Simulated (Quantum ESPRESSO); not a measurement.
## The states of the two spins in Mn2N

Where do the states of the two spins of Mn2N lie?

Method: PBEsol; plane waves with GBRV 1.5 PBEsol potentials, no spin-orbit coupling, in Quantum ESPRESSO 7.5.

## Step 1: Set-up

Symmetry: Pbcn, No. 60, orthorhombic system. The conventional cell has a = 4.391 Å, b = 5.623 Å, c = 4.872 Å, α = 90.00°, β = 90.00°, γ = 90.00°. Nearest to Mn lie 3 N at 1.95 to 1.98 Å. Nearest to N lie 6 Mn at 1.95 to 1.98 Å. Farther neighbours and most contacts between anions are not listed.

The cell comes from Materials Project 2023-11-01, a database of computed structures, and need not be the stable phase.

## Step 2: The magnetic state

This state came out lowest in a comparison of starts that is told elsewhere.

pw.in reads:

```
&CONTROL
  calculation = 'scf'
  prefix = 'pwscf'
  outdir = './tmp'
  pseudo_dir = './pseudo'
  disk_io = 'low'
/
&SYSTEM
  ibrav = 0
  celldm(1) = 8
  nat = 12
  ntyp = 2
  ecutwfc = 40
  ecutrho = 280
  nbnd = 109
  occupations = 'smearing'
  smearing = 'fd'
  degauss = 0.00367493
  nspin = 2
  starting_magnetization(1) = 0.3
  starting_magnetization(2) = 0
/
&ELECTRONS
  conv_thr = 2.4d-08
  electron_maxstep = 150
  mixing_beta = 0.3
/
ATOMIC_SPECIES
Mn     54.9380 mn_pbesol_v1.5.uspp.F.UPF
N      14.0070 n_pbesol_v1.2.uspp.F.UPF
CELL_PARAMETERS alat
   1.0371544611463    0.0000000000000    0.0000000000000
   0.0000000000000    1.3282226101311    0.0000000000000
   0.0000000000000    0.0000000000000    1.1509540518066
ATOMIC_POSITIONS crystal
Mn      0.7454643500    0.3765306000    0.0823664100
Mn      0.2454643500    0.1234694000    0.9176335900
Mn      0.7545356500    0.1234694000    0.5823664100
Mn      0.2545356500    0.3765306000    0.4176335900
Mn      0.7454643500    0.6234694000    0.5823664100
Mn      0.2454643500    0.8765306000    0.4176335900
Mn      0.7545356500    0.8765306000    0.0823664100
Mn      0.2545356500    0.6234694000    0.9176335900
N       0.0000000000    0.3721698000    0.7500000000
N       0.5000000000    0.1278302000    0.2500000000
N       0.0000000000    0.6278302000    0.2500000000
N       0.5000000000    0.8721698000    0.7500000000
K_POINTS automatic
4 4 4 0 0 0
```

The run is started by

```
$ OMP_NUM_THREADS=1 mpirun -n 4 pw.x -nk 4 -in pw.in > pw.out
```

Log:

```text
Program PWSCF v.7.5 starts

     Message from routine setup:
     using ibrav=0 with symmetry is DISCOURAGED, use correct ibrav instead

     K-points division:     npool     =       4
     Subspace diagonalization in iterative solution of the eigenvalue problem:

     bravais-lattice index     =            0
     lattice parameter (alat)  =       8.0000  a.u.
     unit-cell volume          =     811.7873 (a.u.)^3
     number of atoms/cell      =           12
     number of atomic types    =            2
     number of electrons       =       140.00
     number of Kohn-Sham states=          109
     kinetic-energy cutoff     =      40.0000  Ry
     charge density cutoff     =     280.0000  Ry
     scf convergence threshold =      2.4E-08
     mixing beta               =       0.3000
     number of iterations used =            8  plain     mixing
     Exchange-correlation= SLA  PW   PSX  PSC
                           (   1   4  10   8   0   0   0)

     celldm(1)=   8.000000  celldm(2)=   0.000000  celldm(3)=   0.000000
     celldm(4)=   0.000000  celldm(5)=   0.000000  celldm(6)=   0.000000

     crystal axes: (cart. coord. in units of alat)
               a(1) = (   1.037154   0.000000   0.000000 )
               a(2) = (   0.000000   1.328223   0.000000 )
               a(3) = (   0.000000   0.000000   1.150954 )

     reciprocal axes: (cart. coord. in units 2 pi/alat)
               b(1) = (  0.964177  0.000000  0.000000 )
               b(2) = (  0.000000  0.752886  0.000000 )
               b(3) = (  0.000000  0.000000  0.868844 )

     PseudoPot. # 1 for Mn read from file:
     mn_pbesol_v1.5.uspp.F.UPF
     Pseudo is Ultrasoft + core correction, Zval = 15.0

     PseudoPot. # 2 for N  read from file:
     n_pbesol_v1.2.uspp.F.UPF
     Pseudo is Ultrasoft + core correction, Zval =  5.0

     atomic species   valence    mass     pseudopotential
     Mn               15.00    54.93800     Mn( 1.00)
     N                 5.00    14.00700     N ( 1.00)

     Starting magnetic structure
     atomic species   magnetization
     Mn              0.300
     N               0.000

      8 Sym. Ops., with inversion, found ( 6 have fractional translation)

   Cartesian axes

     site n.     atom                  positions (alat units)
         1        Mn     tau(   1) = (   0.7731617   0.5001165   0.0948000  )
         2        Mn     tau(   2) = (   0.2545844   0.1639948   1.0561541  )
         3        Mn     tau(   3) = (   0.7825700   0.1639948   0.6702770  )
         4        Mn     tau(   4) = (   0.2639928   0.5001165   0.4806771  )
         5        Mn     tau(   5) = (   0.7731617   0.8281062   0.6702770  )
         6        Mn     tau(   6) = (   0.2545844   1.1642278   0.4806771  )
         7        Mn     tau(   7) = (   0.7825700   1.1642278   0.0948000  )
         8        Mn     tau(   8) = (   0.2639928   0.8281062   1.0561541  )
         9        N      tau(   9) = (   0.0000000   0.4943243   0.8632155  )
        10        N      tau(  10) = (   0.5185772   0.1697870   0.2877385  )
        11        N      tau(  11) = (   0.0000000   0.8338983   0.2877385  )
        12        N      tau(  12) = (   0.5185772   1.1584356   0.8632155  )

     number of k points=    27  Fermi-Dirac smearing, width (Ry)=  0.0037
                       cart. coord. in units 2pi/alat
        k(    1) = (   0.0000000   0.0000000   0.0000000), wk =   0.0156250
        k(    2) = (   0.0000000   0.0000000   0.2172111), wk =   0.0312500
        k(    3) = (   0.0000000   0.0000000  -0.4344222), wk =   0.0156250
        k(    4) = (   0.0000000   0.1882215   0.0000000), wk =   0.0312500
        k(    5) = (   0.0000000   0.1882215   0.2172111), wk =   0.0625000
        [... 22 further k-points ...]

     Dense  grid:    64209 G-vectors     FFT dimensions: (  48,  60,  50)

     Smooth grid:    27743 G-vectors     FFT dimensions: (  36,  48,  40)

     Check: negative core charge=   -0.000067
     Generating pointlists ...
     new r_m :   0.1896 (alat units)  1.5164 (a.u.) for type    1
     new r_m :   0.1896 (alat units)  1.5164 (a.u.) for type    2

     Initial potential from superposition of free atoms

     starting charge     135.9993, renormalised to     140.0000
     Starting wfcs are  120 randomized atomic wfcs

     Self-consistent Calculation

     iteration #  1     ecut=    40.00 Ry     beta= 0.30
     Davidson diagonalization with overlap
     ethr =  1.00E-02,  avg # of iterations =  4.2

     total energy              =   -1766.49810036 Ry
     estimated scf accuracy    <      11.82772686 Ry

     total magnetization       =    19.52 Bohr mag/cell
     absolute magnetization    =    20.26 Bohr mag/cell

     iteration #  2     ecut=    40.00 Ry     beta= 0.30
     Davidson diagonalization with overlap
     ethr =  8.45E-03,  avg # of iterations =  2.0

     total energy              =   -1768.88074864 Ry
     estimated scf accuracy    <       1.67525425 Ry

     total magnetization       =    20.24 Bohr mag/cell
     absolute magnetization    =    22.32 Bohr mag/cell

     [... further iterations left out ...]

     iteration # 12     ecut=    40.00 Ry     beta= 0.30
     Davidson diagonalization with overlap
     ethr =  1.60E-10,  avg # of iterations =  2.0

     total energy              =   -1769.32207040 Ry
     estimated scf accuracy    <       0.00000009 Ry

     total magnetization       =    16.72 Bohr mag/cell
     absolute magnetization    =    18.09 Bohr mag/cell

     iteration # 13     ecut=    40.00 Ry     beta= 0.30
     Davidson diagonalization with overlap
     ethr =  6.33E-11,  avg # of iterations =  2.0

     Magnetic moment per site  (integrated on atomic sphere of radius R)
     atom   1 (R=0.190)  charge= 12.0006  magn=  1.9288
     atom   2 (R=0.190)  charge= 12.0006  magn=  1.9288
     atom   3 (R=0.190)  charge= 12.0006  magn=  1.9288
     atom   4 (R=0.190)  charge= 12.0006  magn=  1.9288
     atom   5 (R=0.190)  charge= 12.0006  magn=  1.9288
     atom   6 (R=0.190)  charge= 12.0006  magn=  1.9288
     atom   7 (R=0.190)  charge= 12.0006  magn=  1.9288
     atom   8 (R=0.190)  charge= 12.0006  magn=  1.9288
     atom   9 (R=0.190)  charge=  4.2273  magn= -0.1212
     atom  10 (R=0.190)  charge=  4.2273  magn= -0.1212
     atom  11 (R=0.190)  charge=  4.2273  magn= -0.1212
     atom  12 (R=0.190)  charge=  4.2273  magn= -0.1212

     End of self-consistent calculation

     [... lines left out ...]
     the Fermi energy is    17.0376 ev

!    total energy              =   -1769.32207056 Ry
     estimated scf accuracy    <          3.7E-09 Ry
     smearing contrib. (-TS)   =      -0.00525385 Ry
     internal energy E=F+TS    =   -1769.31681671 Ry

     The total energy is F=E-TS. E is the sum of the following terms:
     one-electron contribution =    -729.12593035 Ry
     hartree contribution      =     444.06509726 Ry
     xc contribution           =    -231.99102600 Ry
     ewald contribution        =   -1252.26495761 Ry

     total magnetization       =    16.72 Bohr mag/cell
     absolute magnetization    =    18.08 Bohr mag/cell

     convergence has been achieved in  13 iterations

=------------------------------------------------------------------------------=
   JOB DONE.
=------------------------------------------------------------------------------=
```

The job ended after 2.8 min (4 MPI ranks of Arm Neoverse V1, shared host; peak memory 0.82 GiB).

Spin moment in the atom's sphere by atom:

```tsv
atom	spin moment in the atom's sphere (μB)
Mn1	1.93
Mn2	1.93
Mn3	1.93
Mn4	1.93
Mn5	1.93
Mn6	1.93
Mn7	1.93
Mn8	1.93
N9	-0.12
N10	-0.12
N11	-0.12
N12	-0.12
```

This step gave:

* smearing term TS: 0.07148 eV
* magnetization: 16.72 μB
* absolute magnetization: 18.08 μB
* final state: ferromagnetic

## Step 3: Post-processing

projwfc.in reads:

```
&PROJWFC
  prefix = 'pwscf'
  outdir = './tmp'
  filpdos = 'pdos'
  ngauss = 0
  degauss = 0.01
  DeltaE = 0.05
  Emin = 8.04
  Emax = 22.04
/
```

The run is started by

```
$ OMP_NUM_THREADS=1 mpirun -n 4 projwfc.x -nk 4 -in projwfc.in > projwfc.out
```

Log:

```text
[banner, memory and clock lines left out]
Program PROJWFC v.7.5 starts

     [... lines left out ...]
     IMPORTANT: XC functional enforced from input :
     Exchange-correlation= PBESOL
                           (   1   4  10   8   0   0   0)
     Any further DFT definition will be discarded
     Please, verify this is what you really want

     G-vector sticks info

     Check: negative core charge=   -0.000067

     Gaussian broadening (read from input): ngauss,degauss=   0    0.010000

     Calling projwave ....

  Problem Sizes
  natomwfc =          120
  nbnd     =          109
  nkstot   =           54
  npwx     =         3488
  nkb      =          176

     Atomic states used for projection
     (read from pseudopotential files):

     state #   1: atom   1 (Mn ), wfc  1 (l=0 m= 1)
     state #   2: atom   1 (Mn ), wfc  2 (l=1 m= 1)
     state #   3: atom   1 (Mn ), wfc  2 (l=1 m= 2)
     state #   4: atom   1 (Mn ), wfc  2 (l=1 m= 3)
     state #   5: atom   1 (Mn ), wfc  3 (l=0 m= 1)
     state #   6: atom   1 (Mn ), wfc  4 (l=2 m= 1)
     state #   7: atom   1 (Mn ), wfc  4 (l=2 m= 2)
     state #   8: atom   1 (Mn ), wfc  4 (l=2 m= 3)
     state #   9: atom   1 (Mn ), wfc  4 (l=2 m= 4)
     state #  10: atom   1 (Mn ), wfc  4 (l=2 m= 5)
     state #  11: atom   1 (Mn ), wfc  5 (l=1 m= 1)
     state #  12: atom   1 (Mn ), wfc  5 (l=1 m= 2)
     state #  13: atom   1 (Mn ), wfc  5 (l=1 m= 3)
     state #  14: atom   2 (Mn ), wfc  1 (l=0 m= 1)
     state #  15: atom   2 (Mn ), wfc  2 (l=1 m= 1)
     state #  16: atom   2 (Mn ), wfc  2 (l=1 m= 2)
     state #  17: atom   2 (Mn ), wfc  2 (l=1 m= 3)
     state #  18: atom   2 (Mn ), wfc  3 (l=0 m= 1)
     state #  19: atom   2 (Mn ), wfc  4 (l=2 m= 1)
     state #  20: atom   2 (Mn ), wfc  4 (l=2 m= 2)
     state #  21: atom   2 (Mn ), wfc  4 (l=2 m= 3)
     state #  22: atom   2 (Mn ), wfc  4 (l=2 m= 4)
     state #  23: atom   2 (Mn ), wfc  4 (l=2 m= 5)
     state #  24: atom   2 (Mn ), wfc  5 (l=1 m= 1)
[...]
state #  89: atom   7 (Mn ), wfc  5 (l=1 m= 1)
     state #  90: atom   7 (Mn ), wfc  5 (l=1 m= 2)
     state #  91: atom   7 (Mn ), wfc  5 (l=1 m= 3)
     state #  92: atom   8 (Mn ), wfc  1 (l=0 m= 1)
     state #  93: atom   8 (Mn ), wfc  2 (l=1 m= 1)
     state #  94: atom   8 (Mn ), wfc  2 (l=1 m= 2)
     state #  95: atom   8 (Mn ), wfc  2 (l=1 m= 3)
     state #  96: atom   8 (Mn ), wfc  3 (l=0 m= 1)
     state #  97: atom   8 (Mn ), wfc  4 (l=2 m= 1)
     state #  98: atom   8 (Mn ), wfc  4 (l=2 m= 2)
     state #  99: atom   8 (Mn ), wfc  4 (l=2 m= 3)
     state # 100: atom   8 (Mn ), wfc  4 (l=2 m= 4)
     state # 101: atom   8 (Mn ), wfc  4 (l=2 m= 5)
     state # 102: atom   8 (Mn ), wfc  5 (l=1 m= 1)
     state # 103: atom   8 (Mn ), wfc  5 (l=1 m= 2)
     state # 104: atom   8 (Mn ), wfc  5 (l=1 m= 3)
     state # 105: atom   9 (N  ), wfc  1 (l=0 m= 1)
     state # 106: atom   9 (N  ), wfc  2 (l=1 m= 1)
     state # 107: atom   9 (N  ), wfc  2 (l=1 m= 2)
     state # 108: atom   9 (N  ), wfc  2 (l=1 m= 3)
     state # 109: atom  10 (N  ), wfc  1 (l=0 m= 1)
     state # 110: atom  10 (N  ), wfc  2 (l=1 m= 1)
     state # 111: atom  10 (N  ), wfc  2 (l=1 m= 2)
     state # 112: atom  10 (N  ), wfc  2 (l=1 m= 3)
     state # 113: atom  11 (N  ), wfc  1 (l=0 m= 1)
     state # 114: atom  11 (N  ), wfc  2 (l=1 m= 1)
     state # 115: atom  11 (N  ), wfc  2 (l=1 m= 2)
     state # 116: atom  11 (N  ), wfc  2 (l=1 m= 3)
     state # 117: atom  12 (N  ), wfc  1 (l=0 m= 1)
     state # 118: atom  12 (N  ), wfc  2 (l=1 m= 1)
     state # 119: atom  12 (N  ), wfc  2 (l=1 m= 2)
     state # 120: atom  12 (N  ), wfc  2 (l=1 m= 3)

 [... projections of the bands left out ...]

Lowdin Charges:

     Atom #   1: total charge =  14.9475, s =  2.2475, p =  7.0407, d =  5.6593,
                 spin up      =   8.5674, s =  1.1202,
                 spin up      =   8.5674, p =  3.4994, pz=  1.1647, px=  1.1695, py=  1.1652,
                 spin up      =   8.5674, d =  3.9478, dz2=  0.8240, dxz=  0.7391, dyz=  0.7886, dx2-y2=  0.8490, dxy=  0.7471,
                 spin down    =   6.3801, s =  1.1273,
                 spin down    =   6.3801, p =  3.5414, pz=  1.1775, px=  1.1839, py=  1.1800,
                 spin down    =   6.3801, d =  1.7114, dz2=  0.3275, dxz=  0.3414, dyz=  0.3416, dx2-y2=  0.3301, dxy=  0.3709,
                 polarization =   2.1873, s = -0.0071, p = -0.0420, d =  2.2364,
     Atom #   2: total charge =  14.9475, s =  2.2475, p =  7.0407, d =  5.6593,
                 spin up      =   8.5674, s =  1.1202,
                 spin up      =   8.5674, p =  3.4994, pz=  1.1647, px=  1.1695, py=  1.1652,
                 spin up      =   8.5674, d =  3.9478, dz2=  0.8240, dxz=  0.7391, dyz=  0.7886, dx2-y2=  0.8490, dxy=  0.7471,
                 spin down    =   6.3801, s =  1.1273,
                 spin down    =   6.3801, p =  3.5414, pz=  1.1775, px=  1.1839, py=  1.1800,
                 spin down    =   6.3801, d =  1.7114, dz2=  0.3275, dxz=  0.3414, dyz=  0.3416, dx2-y2=  0.3301, dxy=  0.3709,
                 polarization =   2.1873, s = -0.0071, p = -0.0420, d =  2.2364,
     Atom #   3: total charge =  14.9475, s =  2.2475, p =  7.0407, d =  5.6593,
                 spin up      =   8.5674, s =  1.1202,
                 spin up      =   8.5674, p =  3.4994, pz=  1.1647, px=  1.1695, py=  1.1652,
                 spin up      =   8.5674, d =  3.9478, dz2=  0.8240, dxz=  0.7391, dyz=  0.7886, dx2-y2=  0.8490, dxy=  0.7471,
                 spin down    =   6.3801, s =  1.1273,
                 spin down    =   6.3801, p =  3.5414, pz=  1.1775, px=  1.1839, py=  1.1800,
                 spin down    =   6.3801, d =  1.7114, dz2=  0.3275, dxz=  0.3414, dyz=  0.3416, dx2-y2=  0.3301, dxy=  0.3709,
                 polarization =   2.1873, s = -0.0071, p = -0.0420, d =  2.2364,
     Atom #   4: total charge =  14.9475, s =  2.2475, p =  7.0407, d =  5.6593,
                 spin up      =   8.5674, s =  1.1202,
                 spin up      =   8.5674, p =  3.4994, pz=  1.1647, px=  1.1695, py=  1.1652,
                 spin up      =   8.5674, d =  3.9478, dz2=  0.8240, dxz=  0.7391, dyz=  0.7886, dx2-y2=  0.8490, dxy=  0.7471,
                 spin down    =   6.3801, s =  1.1273,
                 spin down    =   6.3801, p =  3.5414, pz=  1.1775, px=  1.1839, py=  1.1800,
                 spin down    =   6.3801, d =  1.7114, dz2=  0.3275, dxz=  0.3414, dyz=  0.3416, dx2-y2=  0.3301, dxy=  0.3709,
                 polarization =   2.1873, s = -0.0071, p = -0.0420, d =  2.2364,
     Atom #   5: total charge =  14.9475, s =  2.2475, p =  7.0407, d =  5.6593,
                 spin up      =   8.5674, s =  1.1202,
                 spin up      =   8.5674, p =  3.4994, pz=  1.1647, px=  1.1695, py=  1.1652,
                 spin up      =   8.5674, d =  3.9478, dz2=  0.8240, dxz=  0.7391, dyz=  0.7886, dx2-y2=  0.8490, dxy=  0.7471,
                 spin down    =   6.3801, s =  1.1273,
                 spin down    =   6.3801, p =  3.5414, pz=  1.1775, px=  1.1839, py=  1.1800,
                 spin down    =   6.3801, d =  1.7114, dz2=  0.3275, dxz=  0.3414, dyz=  0.3416, dx2-y2=  0.3301, dxy=  0.3709,
                 polarization =   2.1873, s = -0.0071, p = -0.0420, d =  2.2364,
     Atom #   6: total charge =  14.9475, s =  2.2475, p =  7.0407, d =  5.6593,
                 spin up      =   8.5674, s =  1.1202,
                 spin up      =   8.5674, p =  3.4994, pz=  1.1647, px=  1.1695, py=  1.1652,
                 spin up      =   8.5674, d =  3.9478, dz2=  0.8240, dxz=  0.7391, dyz=  0.7886, dx2-y2=  0.8490, dxy=  0.7471,
                 spin down    =   6.3801, s =  1.1273,
                 spin down    =   6.3801, p =  3.5414, pz=  1.1775, px=  1.1839, py=  1.1800,
                 spin down    =   6.3801, d =  1.7114, dz2=  0.3275, dxz=  0.3414, dyz=  0.3416, dx2-y2=  0
```

It took 5.9 s on 4 MPI ranks; peak memory 0.41 GiB; 26 s of CPU time.

The density of states has structure finer than the step of the table below, so its rows give means over 0.5 eV, whole bins alone (the curve runs from -9.00 to 5.05 eV). Peaks (eV: height): up -6.15: 7.52, -3.35: 8.73, -2.50: 9.41, -0.70: 12.6; down -5.70: 7.94, -2.10: 7.18, 1.55: 10.8, 2.95: 8.21; Mn1 d up -3.35: 0.912, -2.50: 1.04, -0.70: 1.52, 1.20: 0.58; Mn1 d down -2.15: 0.671, -0.80: 0.67, 1.55: 1.3, 2.95: 0.781; N9 p up -7.80: 0.618, -6.15: 1.05, 1.40: 0.44.

Gaussian broadening of 0.136 eV on the SCF mesh. The density of states by energy, zero at the Fermi level; means over each step; values in states/eV/cell:

```tsv
energy (eV)	up	down	Mn1 d up	Mn1 d down	N9 p up	N9 p down
-8.5	0.128	0.00146	0.00419	2.9e-5	0.0166	2.0e-4
-8.0	3.41	0.666	0.103	0.0149	0.433	0.0941
-7.5	4.02	4.45	0.125	0.0937	0.510	0.623
-7.0	3.38	3.20	0.120	0.0759	0.439	0.457
-6.5	5.08	3.46	0.214	0.0901	0.687	0.519
-6.0	6.19	5.77	0.257	0.173	0.869	0.922
-5.5	1.66	5.19	0.0682	0.157	0.236	0.851
-5.0	0.180	1.23	0.00832	0.0331	0.0200	0.211
-4.5	0.268	0.0360	0.0214	0.00110	0.00227	0.00470
-4.0	2.73	0.104	0.277	0.00619	0.0204	0.00119
-3.5	7.05	0.203	0.735	0.0130	0.0370	0.00342
-3.0	6.30	1.09	0.661	0.0778	0.0337	0.0226
-2.5	7.85	3.07	0.862	0.277	0.0431	0.0256
-2.0	4.86	6.54	0.570	0.607	0.0239	0.0432
-1.5	7.83	5.14	0.935	0.500	0.0469	0.0333
-1.0	11.4	5.57	1.37	0.590	0.0584	0.0405
-0.5	9.95	3.63	1.20	0.411	0.0468	0.0195
0.0	4.51	4.26	0.487	0.498	0.0775	0.0222
0.5	2.81	6.41	0.269	0.758	0.104	0.0413
1.0	5.37	8.86	0.463	1.06	0.306	0.0520
1.5	5.72	9.68	0.460	1.17	0.385	0.0500
2.0	2.89	8.39	0.215	0.979	0.221	0.0737
2.5	0.709	4.94	0.0433	0.507	0.0534	0.156
3.0	1.05	7.73	0.0452	0.732	0.0599	0.353
3.5	1.40	4.22	0.0515	0.370	0.0865	0.220
4.0	1.66	1.24	0.0536	0.0825	0.0950	0.0644
4.5	1.55	1.77	0.0426	0.0956	0.0718	0.0851
```

## Step 4: Summary of results

```json
{"state": "ferromagnetic", "largest moment in a sphere": "1.93 μB"}
```

**Reading.** Distinct peaks of the density of states (up) stand at -6.15, -3.35, -2.50, -0.70 and 1.20 eV; the one at -0.698 eV is strongest. These are Kohn–Sham states without spin–orbit coupling, on the mesh of the self-consistent run. No Hubbard term acts here. In such compounds local and semilocal functionals without one often delocalise the d electrons, and can shrink or lose moments and miss the size, sign and order of the couplings.

[Logs and program files are shortened in this print: banners, set-up blocks, solver, clock and traceback lines can be left out without a mark of their own.]

[Logs are printed without paths, hosts, clocks, repeated set-up lines and the standing remarks that a program may print on its own settings, such as how far it seeks lower states.]

[Hosts, paths, dates, database ids (printed as entryN), source tags and the programs' standing remarks are cut or masked in the printed files.]

[Where a cell is said to come from a database of computed structures, the database is the Materials Project.]
